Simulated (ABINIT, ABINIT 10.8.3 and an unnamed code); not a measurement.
# Cs2H6Pt (Fm-3m): one GW calculation in two programs

Wanted: a cross-check of GW on Cs2H6Pt (Fm-3m) between programs and kinds of potentials.

Main program and level: ABINIT 10.8.3 and the unnamed code; LDA and many-body steps on it, plane waves.

### 1. The starting structure

Symmetry: Fm-3m, No. 225, cubic system. Conventional cell: a = 8.972 Å, b = 8.972 Å, c = 8.972 Å, α = 90.00°, β = 90.00°, γ = 90.00°. Cs has 12 H at 3.23 Å nearest. Nearest to H lie 1 Pt at 1.64 Å and 4 H at 2.32 Å and 4 Cs at 3.23 Å. Pt has 6 H at 1.64 Å nearest. Farther neighbours are not listed.

As a file:

```cif
data_structure
_symmetry_space_group_name_H-M 'Fm-3m'
_symmetry_Int_Tables_number 225
_cell_length_a 8.9723
_cell_length_b 8.9723
_cell_length_c 8.9723
_cell_angle_alpha 90.000
_cell_angle_beta 90.000
_cell_angle_gamma 90.000
_cell_volume 722.30
loop_
_atom_site_label
_atom_site_type_symbol
_atom_site_symmetry_multiplicity
_atom_site_Wyckoff_symbol
_atom_site_fract_x
_atom_site_fract_y
_atom_site_fract_z
_atom_site_occupancy
Cs1 Cs 8 c 0.25000 0.25000 0.75000 1
H1 H 24 e 0.00000 0.00000 0.81686 1
Pt1 Pt 4 a 0.00000 0.00000 0.00000 1
```

The cell and positions are those that the Materials Project relaxed with its own functionals (PBE, PBE+U or r2SCAN), kept fixed. Spin-orbit coupling is left out unless a step names it.

### 2. Empty states on the mesh, 2×2×2 mesh, 344 bands

This step: ABINIT 10.8.3; DFT, LDA, plane waves, norm-conserving pseudopotentials.

The sums over transitions need many empty states on a uniform mesh; this step solves for them.

run.abi reads:

```
acell 3*1.0 Angstrom
rprim 
  0.000000000000 4.486174700000 4.486174700000
  4.486174700000 0.000000000000 4.486174700000
  4.486174700000 4.486174700000 0.000000000000
ntypat 3
znucl 55 1 78
natom 9
typat 1 1 2 2 2 2 2 2 3
xred 
  0.750000000000 0.750000000000 0.750000000000
  0.250000000000 0.250000000000 0.250000000000
  0.816861770000 0.816861770000 0.183138230000
  0.183138230000 0.816861770000 0.183138230000
  0.816861770000 0.183138230000 0.183138230000
  0.183138230000 0.183138230000 0.816861770000
  0.816861770000 0.183138230000 0.816861770000
  0.183138230000 0.816861770000 0.816861770000
  0.000000000000 0.000000000000 0.000000000000
pp_dirpath "pseudos"
pseudos "Cs.upf, H.upf, Pt.upf"
ecut 34
ngkpt 2 2 2
nshiftk 1
shiftk 0 0 0
kptopt 1
chksymbreak 0
iscf -2
irdden 1
istwfk *1
nband 344
nbdbuf 30
tolwfr 1e-09
nstep 60
prtvol 0
indata_prefix "in"
outdata_prefix "out"
tmpdata_prefix "tmp"
```

On the command line:

```console
OMP_NUM_THREADS=1 mpirun -n 4 abinit run.abi > log
```

Numbers of over 12 decimals in the logs are rounded to 6 here.

The log of the run:

```text
.Version 10.8.3 of ABINIT. v10.8.2 released Aug 2026.

 Symmetries : space group Fm -3 m (#225); Bravais cF (face-center cubic)
[... echo of the input left out ...]
== DATASET  1 ==================================================================
-   mpi_nproc: 4, omp_nthreads: 1 (-1 if OMP is not activated)
-    --> not optimal distribution: autoparal keyword recommended in input file <--

--- !DatasetInfo
iteration_state: {dtset: 1, }
dimensions: {natom: 9, nkpt: 3, mband: 344, nsppol: 1, nspinor: 1, nspden: 1, mpw: 11618, }
cutoff_energies: {ecut:  34.0, pawecutdg:  -1.0, }
[...]
2.84080    2.87096    2.87097    2.87099    2.88528    2.88529    2.88541    2.88743
   2.88753    2.88763    2.88836    2.89186    2.89206    2.89328    2.91243    2.91958
 prteigrs : prtvol=0 or 1, do not print more k-points.

== END DATASET(S) ==============================================================
================================================================================

 -outvars: echo values of variables after computation  --------
            nband         344
             nkpt           3
          spgroup         225
 [... the other variables as echoed above ...]

 Calculation completed.
```

The job ended after 5.6 min (4 MPI ranks of Arm Neoverse V1, shared host; peak memory 0.58 GiB).

This step gave:

```yaml
gap: 3.620 eV
k_of_the_valence_top: 0.5, 0.5, 0
k_of_the_conduction_bottom: 0.5, 0.5, 0
least_direct_gap: 3.620 eV
k_points_computed: 3
lowest_point_of_the_top_converged_band_above_the_valence_top: 73.8253 eV
```

On this mesh the gap is 3.620 eV.

The density comes from a self-consistent run that is not shown.

### 3. Screening, 2×2×2 mesh, 140 bands, screening to 114.3 eV

The RPA dielectric matrix is built and inverted for each q.

This step: RPA screening on LDA, plane waves, norm-conserving pseudopotentials.

Changes to run.abi since step 2:

```diff
@@ -27,10 +27,11 @@
 chksymbreak 0
-iscf -2
-irdden 1
 istwfk *1
-nband 344
-nbdbuf 30
-tolwfr 1e-09
-nstep 60
-prtvol 0
+occopt 1
+irdwfk 1
+optdriver 3
+nband 140
+ecuteps 4.2
+inclvkb 2
+awtr 1
+symchi 1
 indata_prefix "in"
```

The log of the run:

```text
.Version 10.8.3 of ABINIT. v10.8.2 released Aug 2026.

 Symmetries : space group Fm -3 m (#225); Bravais cF (face-center cubic)
[... echo of the input left out ...]
== DATASET  1 ==================================================================
-   mpi_nproc: 4, omp_nthreads: 1 (-1 if OMP is not activated)

--- !DatasetInfo
iteration_state: {dtset: 1, }
dimensions: {natom: 9, nkpt: 3, mband: 140, nsppol: 1, nspinor: 1, nspden: 1, mpw: 11618, }
cutoff_energies: {ecut:  34.0, pawecutdg:  -1.0, }
electrons: {nelect:   4.20000000E+01, charge:   0.00000000E+00, occopt:   1.00000000E+00, tsmear:   1.00000000E-02, }

 SCREENING: Calculation of the susceptibility and dielectric matrices

 Based on a program developped by R.W. Godby, V. Olevano, G. Onida, and L. Reining.
 Incorporated in ABINIT by V. Olevano, G.-M. Rignanese, and M. Torrent.
.Using double precision arithmetic ; gwpc =  8

[... cell and pseudopotentials left out ...]
--------------------------------------------------------------------------------

 ==== K-mesh for the wavefunctions ====
 Number of points in the irreducible wedge :     3
[... list of points left out ...]
 Together with 48 symmetry operations and time-reversal symmetry
 yields     8 points in the full Brillouin Zone.

 ==== Q-mesh for the screening function ====
 Number of points in the irreducible wedge :     3
[... list of points left out ...]
 Together with 48 symmetry operations and time-reversal symmetry
 yields     8 points in the full Brillouin Zone.

 setmesh: FFT mesh size selected  =    45x   45x   45
          total number of points  =        91125

 vcoul_init : cutoff-mode = AUXILIARY_FUNCTION
 q-points for optical limit:   1
     1)      0.000010    0.000020    0.000030

- screening: taking advantage of time-reversal symmetry
- Maximum band index for partially occupied states nbvw = 21
- Remaining bands to be divided among processors   nbcw = 119
- Number of bands treated by each node ~29

 Number of electrons calculated from density =   42.0000; Expected =   42.0000
 average of density, n =  0.034466
 r_s =    1.9062
 omega_plasma =   17.9082 [eV]

 calculating chi0 at frequencies [eV] :
  1    0.000000E+00    0.000000E+00
  2    0.000000E+00    1.790823E+01

--------------------------------------------------------------------------------
  q-point number  1        q = ( 0.000000, 0.000000, 0.000000) [r.l.u.]
--------------------------------------------------------------------------------
[... chi0 elements left out ...]
 For q-point:  0.000010 0.000020 0.000030
  dielectric constant =   2.7677
  dielectric constant without local fields =   3.5872

  Average fulfillment of the sum rule on Im[epsilon] for q-point    1 :     65.26  [%]
[... wings left out ...]
  q-point number  2        q = ( 0.500000, 0.000000, 0.000000) [r.l.u.]
--------------------------------------------------------------------------------
[... chi0 elements left out ...]
  Average fulfillment of the sum rule on Im[epsilon] for q-point    2 :     72.78  [%]

 [... 1 further q-points ...]
```

The job ended after 42 s (4 MPI ranks; peak memory 2.2 GiB).

Numbers from this step:

```yaml
eps_infinity_with_local_fields_on_this_mesh_along_the_program_s_q_direction: 2.768
the_same_without_local_fields: 3.587
plasma_frequency: 17.91 eV
plane_waves_in_the_screening_matrix: 531
```

Local fields lower ε∞ by 23 %. On a Γ-centred mesh this coarse the value itself is usually too large, while a short band sum pulls it down.

### 4. ABINIT, norm-conserving, Godby-Needs plasmon pole

The self-energy is evaluated for the states that the input lists, and the levels follow from it, in one-shot runs by the linearised quasiparticle equation.

This step: G0W0 on LDA, plane waves, norm-conserving pseudopotentials.

Changes to run.abi since step 3:

```diff
@@ -30,8 +30,17 @@
 irdwfk 1
-optdriver 3
+optdriver 4
 nband 140
+gwcalctyp 0
+ecutsigx 34
+symsigma 1
+nkptgw 2
+kptgw 
+  0.5000000000 0.5000000000 0.0000000000
+  0.0000000000 0.0000000000 0.0000000000
+bdgw 
+  20 23
+  19 24
 ecuteps 4.2
-inclvkb 2
-awtr 1
-symchi 1
+irdscr 1
+ppmodel 1
 indata_prefix "in"
```

The log of the run:

```text
.Version 10.8.3 of ABINIT. v10.8.2 released Aug 2026.

 Symmetries : space group Fm -3 m (#225); Bravais cF (face-center cubic)
[... echo of the input left out ...]
== DATASET  1 ==================================================================
-   mpi_nproc: 4, omp_nthreads: 1 (-1 if OMP is not activated)

--- !DatasetInfo
iteration_state: {dtset: 1, }
dimensions: {natom: 9, nkpt: 3, mband: 140, nsppol: 1, nspinor: 1, nspden: 1, mpw: 11618, }
cutoff_energies: {ecut:  34.0, pawecutdg:  -1.0, }
electrons: {nelect:   4.20000000E+01, charge:   0.00000000E+00, occopt:   1.00000000E+00, tsmear:   1.00000000E-02, }

 SIGMA: Calculation of the GW corrections

 Based on a program developped by R.W. Godby, V. Olevano, G. Onida, and L. Reining.
 Incorporated in ABINIT by V. Olevano, G.-M. Rignanese, and M. Torrent.
.Using double precision arithmetic ; gwpc =  8

[... cell and pseudopotentials left out ...]
--------------------------------------------------------------------------------

 ==== K-mesh for the wavefunctions ====
 Number of points in the irreducible wedge :     3
[... list of points left out ...]
 Together with 48 symmetry operations and time-reversal symmetry
 yields     8 points in the full Brillouin Zone.

 ==== Q-mesh for screening function ====
 Number of points in the irreducible wedge :     3
[... list of points left out ...]
 Together with 48 symmetry operations and time-reversal symmetry
 yields     8 points in the full Brillouin Zone.

 vcoul_init : cutoff-mode = AUXILIARY_FUNCTION
 q-points for optical limit:   1
     1)      0.000010    0.000020    0.000030
 setmesh: FFT mesh size selected  =    64x   64x   64
          total number of points  =       262144

 Number of electrons calculated from density =   42.0000; Expected =   42.0000
 average of density, n =  0.034466
 r_s =    1.9062
 omega_plasma =   17.9082 [eV]

 === KS Band Gaps ===
  >>>> For spin  1
   Minimum direct gap =   3.6197 [eV], located at k-point      :   0.5000  0.5000  0.0000
   Fundamental gap    =   3.6197 [eV], Top of valence bands at :   0.5000  0.5000  0.0000
                                       Bottom of conduction at :   0.5000  0.5000  0.0000
 SIGMA fundamental parameters:
 PLASMON POLE MODEL  1
 number of plane-waves for SigmaX                11575
 number of plane-waves for SigmaC and W            531
 number of plane-waves for wavefunctions         11575
 number of bands                                   140
 number of independent spin polarizations            1
 number of spinorial components                      1
 number of k-points in IBZ                           3
 number of q-points in IBZ                           3
 number of symmetry operations                      48
 number of k-points in BZ                            8
 number of q-points in BZ                            8
 number of frequencies for dSigma/dE                 9
 frequency step for dSigma/dE [eV]                0.25
 number of omega for Sigma on real axis              0
 max omega for Sigma on real axis  [eV]           0.00
 zcut for avoiding poles [eV]                     0.10

 EPSILON^-1 parameters (SCR file):
 dimension of the eps^-1 matrix on file            531
 dimension of the eps^-1 matrix used               531
 number of plane-waves for wavefunctions         11575
 number of bands                                   140
 number of q-points in IBZ                           3
 number of frequencies                               2
 number of real frequencies                          1
 number of imag frequencies                          1

 matrix elements of self-energy operator (all in [eV])

 Perturbative Calculation

--- !SelfEnergy_ee
iteration_state: {dtset: 1, }
kpoint     : [   0.500,    0.500,    0.000, ]
spin       : 1
KS_gap     :    3.620
QP_gap     :    5.728
Delta_QP_KS:    2.108
data: !SigmaeeData |
     Band     E0 <VxcDFT>   SigX SigC(E0)      Z dSigC/dE  Sig(E)    E-E0       E
       20   0.336 -11.632 -14.548   1.844   0.814  -0.229 -12.504  -0.873  -0.536
       21   0.336 -11.632 -14.548   1.844   0.814  -0.229 -12.504  -0.873  -0.536
       22   3.956  -8.855  -5.241  -2.169   0.855  -0.170  -7.620   1.235   5.191
       23   5.729  -8.392  -4.051  -2.682   0.857  -0.166  -6.969   1.422   7.151

--- !SelfEnergy_ee
iteration_state: {dtset: 1, }
kpoint     : [   0.000,    0.000,    0.000, ]
spin       : 1
KS_gap     :    4.672
QP_gap     :    6.687
Delta_QP_KS:    2.016
data: !SigmaeeData |
     Band     E0 <VxcDFT>   SigX SigC(E0)      Z dSigC/dE  Sig(E)    E-E0       E
       19  -0.196 -10.896 -13.856   1.848   0.812  -0.232 -11.798  -0.902  -1.098
       20  -0.196 -10.896 -13.856   1.848   0.812  -0.232 -11.798  -0.902  -1.098
       21  -0.196 -10.896 -13.856   1.848   0.812  -0.232 -11.798  -0.902  -1.098
       22   4.475  -6.657  -2.750  -2.619   0.865  -0.156  -5.543   1.114   5.589
       23   4.998 -10.532  -6.242  -2.392   0.847  -0.180  -8.924   1.609   6.606
       24   4.998 -10.532  -6.242  -2.392   0.847  -0.180  -8.924   1.609   6.606

== END DATASET(S) ==============================================================
================================================================================

 -outvars: echo values of variables after computation  --------
           etotal      0.0000000000E+00
            nband         140
             nkpt           3
          spgroup         225
 [... the other variables as echoed above ...]

 Calculation completed.
```

The job ended after 22 s (4 MPI ranks; peak memory 1.6 GiB; 87 s of CPU time).

Numbers from this step:

* G0W0 gap on the points computed: 5.727 eV
* starting gap on the mesh: 3.620 eV
* k of the valence top: 0.5, 0.5, 0
* k of the conduction bottom: 0.5, 0.5, 0
* Z at the valence top: 0.814
* Z at the conduction bottom: 0.855
* least direct G0W0 gap on the computed points: 5.727 eV

The gap on the mesh goes from 3.62 eV to 5.73 eV, a correction of +2.11 eV.

### 5. Screening, 2×2×2 mesh, 140 bands, screening to 114.3 eV

This step: RPA screening on LDA, plane waves, norm-conserving pseudopotentials.

Changes to run.abi since step 4:

```diff
@@ -30,17 +30,14 @@
 irdwfk 1
-optdriver 4
+optdriver 3
 nband 140
-gwcalctyp 0
-ecutsigx 34
-symsigma 1
-nkptgw 2
-kptgw 
-  0.5000000000 0.5000000000 0.0000000000
-  0.0000000000 0.0000000000 0.0000000000
-bdgw 
-  20 23
-  19 24
 ecuteps 4.2
-irdscr 1
-ppmodel 1
+inclvkb 2
+awtr 1
+symchi 1
+gwcalctyp 2
+nfreqre 16
+freqremax 40 eV
+nfreqim 8
+spmeth 1
+nomegasf 120
 indata_prefix "in"
```

The log of the run:

```text
.Version 10.8.3 of ABINIT. v10.8.2 released Aug 2026.

 Symmetries : space group Fm -3 m (#225); Bravais cF (face-center cubic)
[... echo of the input left out ...]
== DATASET  1 ==================================================================
-   mpi_nproc: 4, omp_nthreads: 1 (-1 if OMP is not activated)

--- !DatasetInfo
iteration_state: {dtset: 1, }
dimensions: {natom: 9, nkpt: 3, mband: 140, nsppol: 1, nspinor: 1, nspden: 1, mpw: 11618, }
cutoff_energies: {ecut:  34.0, pawecutdg:  -1.0, }
electrons: {nelect:   4.20000000E+01, charge:   0.00000000E+00, occopt:   1.00000000E+00, tsmear:   1.00000000E-02, }

 SCREENING: Calculation of the susceptibility and dielectric matrices

 Based on a program developped by R.W. Godby, V. Olevano, G. Onida, and L. Reining.
 Incorporated in ABINIT by V. Olevano, G.-M. Rignanese, and M. Torrent.
.Using double precision arithmetic ; gwpc =  8

[... cell and pseudopotentials left out ...]
--------------------------------------------------------------------------------

 ==== K-mesh for the wavefunctions ====
 Number of points in the irreducible wedge :     3
[... list of points left out ...]
 Together with 48 symmetry operations and time-reversal symmetry
 yields     8 points in the full Brillouin Zone.

 ==== Q-mesh for the screening function ====
 Number of points in the irreducible wedge :     3
[... list of points left out ...]
 Together with 48 symmetry operations and time-reversal symmetry
 yields     8 points in the full Brillouin Zone.

 setmesh: FFT mesh size selected  =    45x   45x   45
          total number of points  =        91125

 vcoul_init : cutoff-mode = AUXILIARY_FUNCTION
 q-points for optical limit:   1
     1)      0.000010    0.000020    0.000030

- screening: taking advantage of time-reversal symmetry
- Maximum band index for partially occupied states nbvw = 21
- Remaining bands to be divided among processors   nbcw = 119
- Number of bands treated by each node ~29

 Number of electrons calculated from density =   42.0000; Expected =   42.0000
 average of density, n =  0.034466
 r_s =    1.9062
 omega_plasma =   17.9082 [eV]

 calculating chi0 at frequencies [eV] :
  1    0.000000E+00    0.000000E+00
  2    2.666667E+00    0.000000E+00
  3    5.333333E+00    0.000000E+00
[...]
23    0.000000E+00    4.560915E+01
 24    0.000000E+00    6.421817E+01

--------------------------------------------------------------------------------
  q-point number  1        q = ( 0.000000, 0.000000, 0.000000) [r.l.u.]
--------------------------------------------------------------------------------
[... chi0 elements left out ...]
  [... further frequencies ...]

 No. of calculated frequencies >  15, stop printing
 For q-point:  0.000010 0.000020 0.000030
  dielectric constant =   2.7841
  dielectric constant without local fields =   3.6185

  Average fulfillment of the sum rule on Im[epsilon] for q-point    1 :     65.27  [%]
[... wings left out ...]
  q-point number  2        q = ( 0.500000, 0.000000, 0.000000) [r.l.u.]
--------------------------------------------------------------------------------
[... chi0 elements left out ...]
  [... further frequencies ...]

 No. of calculated frequencies >  15, stop printing
  Average fulfillment of the sum rule on Im[epsilon] for q-point    2 :     72.79  [%]

 [... 1 further q-points ...]
```

It took 61 s on 4 MPI ranks; peak memory 4.2 GiB; 4.1 min of CPU time.

This step gave:

* ε∞ with local fields, on this mesh, along the program's q direction: 2.784
* the same without local fields: 3.619
* plasma frequency: 17.91 eV
* plane waves in the screening matrix: 531

(Part 1 of 3 ends here.)

[Paths, hosts, dates, memory and timing lines, banners, echoed tables and standing remarks are left out of the program output.]

[Logs are printed without paths, hosts, clocks, repeated set-up lines and the standing remarks that a program may print on its own settings, such as how far it seeks lower states.]

[Runs of the session that timed out or met a known fault of the program may be left out.]

[Hosts, paths, dates, database ids (printed as entryN), source tags and the programs' standing remarks are cut or masked in the printed files.]

[G0W0 gaps are taken among the corrected bands and points alone; a level outside them can change the order at an edge.]

[Where the unnamed code stands beside ABINIT at settings called matched, ABINIT's density can come from a denser mesh and the files from another edition; pairs whose starting gaps differed by over 0.03 eV were left out, so agreement reads better than it is.]
